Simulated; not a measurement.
**Dielectric function and optical constants of ZnS**

Wanted: where ZnS starts to absorb, how strongly, and its refractive index. The cell comes from an older database entry, whose edges can differ from later determinations, mostly by under a per cent.

Main program and level: unnamed code; DFT, PBE, plane-wave PAW, default files, scalar-relativistic, independent-particle optical response without local fields.

The database entry behind the starting cell differs from later determinations by our own check (about 0.1 % short), so it need not match the best structure at ambient conditions.

**1. Starting point**

It takes space group F-43m (No. 216, cubic). Conventional cell: a = 5.404 Å, b = 5.404 Å, c = 5.404 Å, α = 90.00°, β = 90.00°, γ = 90.00°. Nearest to Zn lie 4 S at 2.34 Å. Nearest to S lie 4 Zn at 2.34 Å. Farther neighbours and most contacts between anions are not listed.

**2. Ground state and bands**

The self-consistent density comes first; it also tells whether there is a gap, which decides the occupations and the need for a Drude term.

This step: DFT, PBE, plane-wave PAW, default files, scalar-relativistic, ground state.

File input.yaml:

```yaml
crystal:
  lattice:
    - [0.0, 2.702, 2.702]
    - [2.702, 0.0, 2.702]
    - [2.702, 2.702, 0.0]
  atoms:
    - { symbol: Zn, position: [0.75, 0.75, 0.75] }
    - { symbol: S, position: [0.0, 0.0, 0.0] }
kpoints:
  mp_grid: { grid: [7, 7, 7] }
  band_path:
    path:
      - [[0.0, 0.0, 0.0], [0.5, 0.0, 0.5], [0.5, 0.25, 0.75], [0.375, 0.375, 0.75], [0.0, 0.0, 0.0], [0.5, 0.5, 0.5], [0.625, 0.25, 0.625], [0.5, 0.25, 0.75], [0.5, 0.5, 0.5], [0.375, 0.375, 0.75]]
      - [[0.625, 0.25, 0.625], [0.5, 0.0, 0.5]]
    npoints: 7
scf:
  occupations: { method: fermi_dirac, width: 0.05 }
  n_extra_bands: 6
hamiltonian:
  xc: pbe
  pseudopotentials: { kind: paw }
output:
  forces: true
  stress: true
  populations: true
  write_bands: true
  write_density: true
  write_potential: true
  elf: true
  volumetric_format: npy
```

Started as:

```bash
$ dft run input.yaml --threads 4 --pin off --max-ram 8192MiB --backend cpu --events-out ev --progress --plain --runs-dir out
```

Numbers of over 12 decimals in the logs are rounded to 6 here.

What it wrote:

```text
scf.n_extra_bands = 6 over 9 filled bands (N_el = 18.0): the run solves 15 bands
Engine: dft, aarch64-unknown-linux-gnu
Pseudopotentials: kind: paw
Pseudopotential: Zn, paw, valence charge 12, recommended cutoff 420 eV (normal), Zn.paw
Pseudopotential: S, paw, valence charge 6, recommended cutoff 420 eV (normal), S.paw
Functional definition: PBE
  parameter kappa = 0.804
  parameter beta = 0.066725
  exchange = pbe_x(kappa = kappa, mu = beta*pi^2/3)
  correlation = pbe_c(beta = beta)
Crystal: 2 atoms, lattice volume = 39.454 Å³
Basis set: ecut = 420 eV, 749 PW (Γ), exchange–correlation on 54×54×54 points (8 copies of the dense FFT grid, shifted against one another)
Bands: 15, of which v1, the nominal top of the filled ones, is band 9 counted from 1 (8 counted from 0)
Symmetry: 24 space group operations
Space group: F-43m (ITA 216), of the structure as read, at distance tolerance 3.4e-5 Å
k-points: 20 of 343 (time reversal used)
Non-local potential: Zn, projectors of the file, l = 0: 2, l = 1: 2, l = 2: 3, l = 3: 1
Non-local potential: S, projectors of the file, l = 0: 2, l = 1: 2, l = 2: 2
PAW form: soft (Blöchl's): semilocal exchange-correlation on the pseudo side does not see the compensation charge
PAW one-centre angular grid: Zn, 590 points (default); XC on 64 Gauss nodes
PAW one-centre angular grid: S, 110 points (default); XC on 64 Gauss nodes
Initial density: superposition of atomic densities (neutral atoms: chi_scale 0, normalization atom), corrected by the library's trained network
Initial wavefunctions: pseudopotential atomic-orbital guess
Functional: x = pbe(κ = 0.804, μ = 0.219515), c = pbe(β = 0.066725)
SCF iter   1: F=—  HF=-4222.729051 eV  |F-HF|=—  |Δ(HF+E_count)|=         —  Δρ=5.69e-4  dr2=1.61e-4  ethr=1.77e-3  ⟨swp⟩=5.3  Hψ=1684  notcnv=0
preconditioner: auto → none  [insulator: Δε(μ)=2.102 eV  Ē_g=13.920 eV  σ=0.050 eV  W_gap=1.00  n_scr=14 (ndim 8)  ℏωp=25.1 eV  f_vac=0.026  D(μ)=0.00/eV (n_scr^D=0)  ε∞_Penn≈4.2]
SCF iter   2: F=—  HF=-4222.729260 eV  |F-HF|=—  |Δ(HF+E_count)|=   2.09e-4  Δρ=5.88e-4  dr2=6.36e-5  ethr=8.92e-7  ⟨swp⟩=2.5  Hψ=693  notcnv=0  defer=11
SCF iter   3: F=—  HF=-4222.729264 eV  |F-HF|=—  |Δ(HF+E_count)|=   4.40e-6  Δρ=1.47e-4  dr2=6.61e-6  ethr=3.53e-7  ⟨swp⟩=2.0  Hψ=399  notcnv=0  defer=11
SCF iter   4: F=—  HF=-4222.729276 eV  |F-HF|=—  |Δ(HF+E_count)|=   1.14e-5  Δρ=5.16e-5  dr2=3.31e-7  ethr=3.67e-8  ⟨swp⟩=2.0  Hψ=429  notcnv=0  defer=11
SCF iter   5: F=—  HF=-4222.729280 eV  |F-HF|=—  |Δ(HF+E_count)|=   4.12e-6  Δρ=2.29e-5  dr2=1.28e-7  ethr=1.84e-9  ⟨swp⟩=2.0  Hψ=449  notcnv=0  defer=11
SCF iter   6: F=-4222.729281 eV  HF=-4222.729280 eV  |F-HF|=1.99e-8  |Δ(HF+E_count)|=   6.67e-7  Δρ=3.93e-6  dr2=1.96e-9  ethr=5.56e-10  ⟨swp⟩=11.2  Hψ=2109  notcnv=0
SCF 1 converged in 6 iterations: F = -4222.729281 eV  dr2 = 1.96e-9
  greatest PAW one-centre occupation: 0.983 electrons in one spin orbital (limit 2), on the Zn atom at site 0 (counted from 0), in its partial waves of l = 2
NSCF: frozen V_eff on 72 k-points
SCF converged after 6 iterations
Free energy (F): -4222.729281 eV
Harris-Foulkes:  -4222.729280 eV  (|F-HF|=1.99e-8)
Internal energy: -4222.729281 eV  (E = F + TS)
E sigma→0 (E₀):  -4222.729281 eV
Fermi energy:    6.872825 eV
--- Per-component energies (eV) ---
  E_band       = 5.110582
  E_kinetic    = 238.370868
  E_local      = -2040.924760  (includes V_loc(G=0)·N_el)
  E_nonlocal   = 642.724801
  E_hartree    = 853.414334
  E_xc         = -234.430929
  E_vxc        = -139.593083  (∫ρ·V_xc dr)
  E_paw        = -2428.503939  (= ΣΔE_a)
  E_vpaw       = -402.294563  (= ΣTr[D̂ρ^β])
  E_aug_tail   = -0.000361  (compensation charges beyond the density's cutoff)
  E_ewald      = -1253.379294
  E_smearing   = -0.000000  (= −TS)
  E_closure    = -0.000000  (closes the sum)
  Σ components = -4222.729281   (vs F -4222.729281, Δ=0.00e0)
--- Forces (eV/Å), atoms counted from 1 ---
  atom   1  Zn     0.00000000    -0.00000000    -0.00000000
  atom   2  S     -0.00000000     0.00000000    -0.00000000
  max |Σ_I F_I| component: 3.70e-17 eV/Å
--- Stress (GPa, compression-positive) ---
        1.602204       0.000000       0.000000
       -0.000000       1.602204       0.000000
        0.000000       0.000000       1.602204
  P = ⅓ Tr σ = 1.6022 GPa (16.022 kbar)
--- Band table (eV; the first three rows and the last of 20) ---
  k-point 0: bands = [... 5 lower, -0.0477, 5.7875, 5.7875, 5.7875, 7.8966, 12.1565, 12.1565, 12.1565, ... 2 higher]
  k-point 1: bands = [... 5 lower, -0.0496, 4.4329, 5.5997, 5.5997, 8.8514, 12.0834, 12.4715, 12.4715, ... 2 higher]
  k-point 2: bands = [... 5 lower, -0.0426, 2.4863, 5.2256, 5.2256, 9.2601, 12.8102, 12.8102, 13.0754, ... 2 higher]
  k-point 19: bands = [... 5 lower, 0.3156, 1.1926, 2.7459, 3.6312, 10.8807, 11.9859, 13.7353, 14.6872, ... 2 higher]
--- Löwdin populations: 2 sites ---
  site symbol       q [e]
     0     Zn     10.7216
     1      S      7.0824
  spilling = 0.010889 (of n_electrons = 18.000000)
```

Run time: 0.87 s. Hardware: 4 threads of Arm Neoverse V2, shared host; peak memory 0.3 GiB; 2.9 s of CPU time.

This step gave:

| Property | Result |
| --- | --- |
| free energy | -4222.7293 eV |
| Fermi energy | 6.873 eV |
| gap by band count | 2.109 eV |
| electrons | 18 |
| symmetry operations | 24 |
| pressure | 1.602 GPa |
| gap on the k-mesh | 2.109 eV |
| volume | 39.45 Å³ |
| gap on the path | 2.109 eV |
| least direct gap on the path | 2.109 eV |

There is a gap, 2.11 eV on the path, so no carriers' term is needed. The cell is left with a pressure of 1.6 GPa, as it stands unrelaxed at this level.

The electronic bands at the labelled points (eV, zero at the Fermi level; v1 is the highest filled band, c1 the lowest empty one):

```csv
point,v4,v3,v2,v1,c1,c2,c3,c4
Γ,-6.92,-1.08,-1.08,-1.08,1.02,5.28,5.28,5.28
0.43 of the way,-6.89,-3.23,-2.08,-2.08,3.22,3.75,6.93,6.93
X,-6.70,-5.64,-3.31,-3.31,2.32,2.98,9.87,10.85
0.43 of the way,-6.63,-5.65,-3.52,-3.51,2.97,3.57,8.83,9.20
W,-6.52,-5.67,-3.83,-3.80,4.60,4.94,6.77,7.11
0.57 of the way,-6.56,-5.69,-4.12,-3.18,3.56,4.89,7.54,8.06
K,-6.57,-5.71,-4.19,-2.89,3.04,4.87,8.26,8.64
0.57 of the way,-6.90,-3.73,-2.41,-1.44,3.09,5.13,5.98,6.10
Γ,-6.92,-1.08,-1.08,-1.08,1.02,5.28,5.28,5.28
0.43 of the way,-6.92,-3.43,-1.46,-1.46,2.33,5.53,5.83,5.83
L,-6.72,-6.38,-1.95,-1.95,2.22,5.81,5.81,7.78
0.43 of the way,-6.67,-6.13,-2.98,-2.24,3.19,5.16,6.56,7.68
U,-6.57,-5.71,-4.19,-2.89,3.04,4.87,8.26,8.64
0.43 of the way,-6.56,-5.69,-4.12,-3.18,3.56,4.89,7.54,8.06
W,-6.52,-5.67,-3.83,-3.80,4.60,4.94,6.77,7.11
0.43 of the way,-6.64,-5.88,-3.66,-2.71,4.00,4.81,6.66,8.20
L,-6.72,-6.38,-1.95,-1.95,2.22,5.81,5.81,7.78
0.43 of the way,-6.67,-6.13,-2.98,-2.24,3.19,5.16,6.56,7.68
K,-6.57,-5.71,-4.19,-2.89,3.04,4.87,8.26,8.64
jump to U,-6.57,-5.71,-4.19,-2.89,3.04,4.87,8.26,8.64
0.43 of the way,-6.64,-5.66,-3.77,-3.16,2.69,3.67,9.04,9.74
X,-6.70,-5.64,-3.31,-3.31,2.32,2.98,9.87,10.85
```

ELF in the ac plane of a cell with a along [110], b along [-110] and c along [001] of the cube at fractional y = 0.000, with atoms of Zn and S within 0.2 Å of it. It is the smooth field of the valence electrons, not physical close to the nuclei.

Values, 8 rows by 16 columns, each cell a mean:
```
0.52 0.76 0.62 0.19 0.10 0.47 0.76 0.61 0.52 0.76 0.62 0.19 0.10 0.47 0.76 0.61
0.71 0.56 0.25 0.04 0.02 0.15 0.46 0.68 0.71 0.56 0.25 0.04 0.02 0.15 0.46 0.68
0.16 0.09 0.03 0.02 0.02 0.02 0.06 0.14 0.16 0.09 0.03 0.02 0.02 0.02 0.06 0.14
0.01 0.02 0.05 0.09 0.09 0.07 0.03 0.02 0.01 0.02 0.05 0.09 0.09 0.07 0.03 0.02
0.03 0.08 0.14 0.16 0.15 0.16 0.10 0.04 0.03 0.08 0.14 0.16 0.15 0.16 0.10 0.04
0.29 0.21 0.16 0.04 0.02 0.13 0.18 0.27 0.29 0.21 0.16 0.04 0.02 0.13 0.18 0.27
0.79 0.65 0.25 0.07 0.05 0.16 0.51 0.78 0.79 0.65 0.25 0.07 0.05 0.16 0.51 0.78
0.36 0.81 0.63 0.22 0.17 0.46 0.83 0.53 0.36 0.81 0.63 0.22 0.17 0.46 0.83 0.53
```

Electrostatic potential energy in the ac plane of a cell with a along [110], b along [-110] and c along [001] of the cube at fractional y = 0.000, with atoms of Zn and S within 0.2 Å of it. With pseudopotentials it is smooth inside the atoms' cores, unlike the true potential.

Ten even steps from '0' (-33 eV) to '9' (11 eV), each cell a mean:
```
116999995010389999820
248999998423699999963
889999999888999999998
999999999999999999999
999999999999999999999
999999999999999999999
999999999999999999999
999988899999998888999
999743479999985335899
998400148999962002799
998300038999861001689
678520258766873113786
027865686201587557841
205899985021279999721
```

**3. Spectrum**

With the density converged, the vertical transitions are summed over the zone.

This step: DFT, PBE, plane-wave PAW, default files, scalar-relativistic, independent-particle optical response without local fields.

input.yaml, the sections that differ from step 2:

```yaml
kpoints:
  mp_grid: { grid: [7, 7, 7] }
scf:
  occupations: { method: fixed }
output:
  optics:
    e_range: [0, 20]
    de: 0.05
    sigma: 0.1
    nscf_kmesh: { grid: [10, 10, 10] }
    bands: { spectra_wanted_up_to: 20 }
# crystal, hamiltonian: as in step 2
```

What it wrote:

```text
[...]
Crystal: 2 atoms, lattice volume = 39.454 Å³
Basis set: ecut = 420 eV, 749 PW (Γ)
Bands: 13, of which v1, the nominal top of the filled ones, is band 9 counted from 1 (8 counted from 0)
Symmetry: 24 space group operations
[...]
k-points: 20 of 343 (time reversal used)
[...]
SCF iter   1: F=—  HF=-4222.729199 eV  |F-HF|=—  |Δ(HF+E_count)|=         —  Δρ=5.74e-4  dr2=1.66e-4  ethr=1.77e-3  ⟨swp⟩=4.8  Hψ=1387  notcnv=0  defer=36
[...]
SCF iter   8: F=-4222.729307 eV  HF=-4222.729307 eV  |F-HF|=0.00e0  |Δ(HF+E_count)|=  7.28e-12  Δρ=1.07e-7  dr2=3.64e-12  ethr=1.00e-12  ⟨swp⟩=4.5  Hψ=1068  notcnv=0
SCF 1 converged in 8 iterations: F = -4222.729307 eV  dr2 = 3.64e-12
[...]
NSCF: frozen V_eff on 47 k-points
[...]
output.optics: what the bands over the 30 summed would add to eps1, eps2 and the energy-loss function is held between a lower and an upper bound (8 Lanczos steps). eps1, eps2 and their loss function (loss_summed_bands) are given on every row as the summed bands alone make them. Along an axis, on a row where the two bounds hold the loss function to about 1 % of the greater of itself and 0.5 % of |1/eps|, its cell (loss_completed) is given, with the completed eps1 and eps2 that it is formed of (a cell that is left empty reads nan in the table and null in the record). The two bounds hold it so along every axis on all 401 rows up to 20.000 eV. [rest of the remark cut]
SCF converged after 8 iterations
Free energy (F): -4222.729307 eV
[...]
Internal energy: -4222.729307 eV  (E = F + TS)
E sigma→0 (E₀):  -4222.729307 eV
Fermi energy:    5.787483 eV
[...]
--- Band table (eV; the first three rows and the last of 20) ---
  k-point 0: bands = [... 5 lower, -0.0477, 5.7875, 5.7875, 5.7875, 7.8965, 12.1565, 12.1565, 12.1565]
  k-point 1: bands = [... 5 lower, -0.0496, 4.4329, 5.5997, 5.5997, 8.8514, 12.0833, 12.4715, 12.4715]
  k-point 2: bands = [... 5 lower, -0.0426, 2.4863, 5.2256, 5.2256, 9.2600, 12.8102, 12.8102, 13.0754]
  k-point 19: bands = [... 5 lower, 0.3156, 1.1926, 2.7459, 3.6312, 10.8807, 11.9858, 13.7353, 14.6872]
```

Run time: 6.3 s. Hardware: 4 threads; peak memory 0.56 GiB.

This step gave:

| Property | Result |
| --- | --- |
| electronic dielectric constant ε∞, mean over x, y and z (by symmetry where fewer were run) | 6.305 |
| absorption onset, first axis (α over 10⁴ cm⁻¹, or the direct gap if that lies higher) | 2.145 eV |
| main peak of Im epsilon, first axis | 5.940 eV |
| photocurrent from vertical transitions in a film 500 nm thick on a perfect mirror (two passes), AM1.5G, no front reflection, all carriers collected | 11.35 mA/cm² |
| least direct gap on the mesh | 2.109 eV |
| bands summed | 30 |
| spectra valid up to | 31.49 eV |
| program's estimate of the k-sum error in Im epsilon | 0.09 % |
| electrons in the f-sum | 8.927 |

The Im ε, any direction has structure finer than the step of the table below, so its rows give means over 1 eV, whole bins alone (the curve runs from 0 to 20 eV). Peaks (eV: height): 6.0: 21.8, 7.4: 10.6.

Table of Im ε, any direction by photon energy; means over each step:

| photon energy (eV) | Im ε, any direction |
| --- | --- |
| 1 | 0 |
| 2 | 0.233 |
| 3 | 1.24 |
| 4 | 4.00 |
| 5 | 5.55 |
| 6 | 13.1 |
| 7 | 7.84 |
| 8 | 7.35 |
| 9 | 3.81 |
| 10 | 2.60 |
| 11 | 2.10 |
| 12 | 1.56 |
| 13 | 1.12 |
| 14 | 0.855 |
| 15 | 0.552 |
| 16 | 0.456 |
| 17 | 0.440 |
| 18 | 0.390 |
| 19 | 0.432 |

Table of Re ε, any direction by photon energy:

```
photon energy (eV)  Re ε, any direction
                 0                 6.30
                 1                 6.49
                 2                 7.40
                 3                 8.18
                 4                 10.9
                 5                 7.80
                 6                 1.05
                 7                0.669
                 8                -3.13
                 9                -2.77
                10                -1.37
                11                -1.76
                12               -0.993
                13               -0.843
                14               -0.759
                15               -0.353
                16               -0.113
                17               0.0462
                18                0.155
                19                0.327
                20                0.241
```

(Continued in part 2 of 2.)

[Logs are printed without paths, hosts, clocks, repeated set-up lines and the standing remarks that a program may print on its own settings, such as how far it seeks lower states.]

[Hosts, paths, dates, database ids (printed as entryN), source tags and the programs' standing remarks are cut or masked in the printed files.]
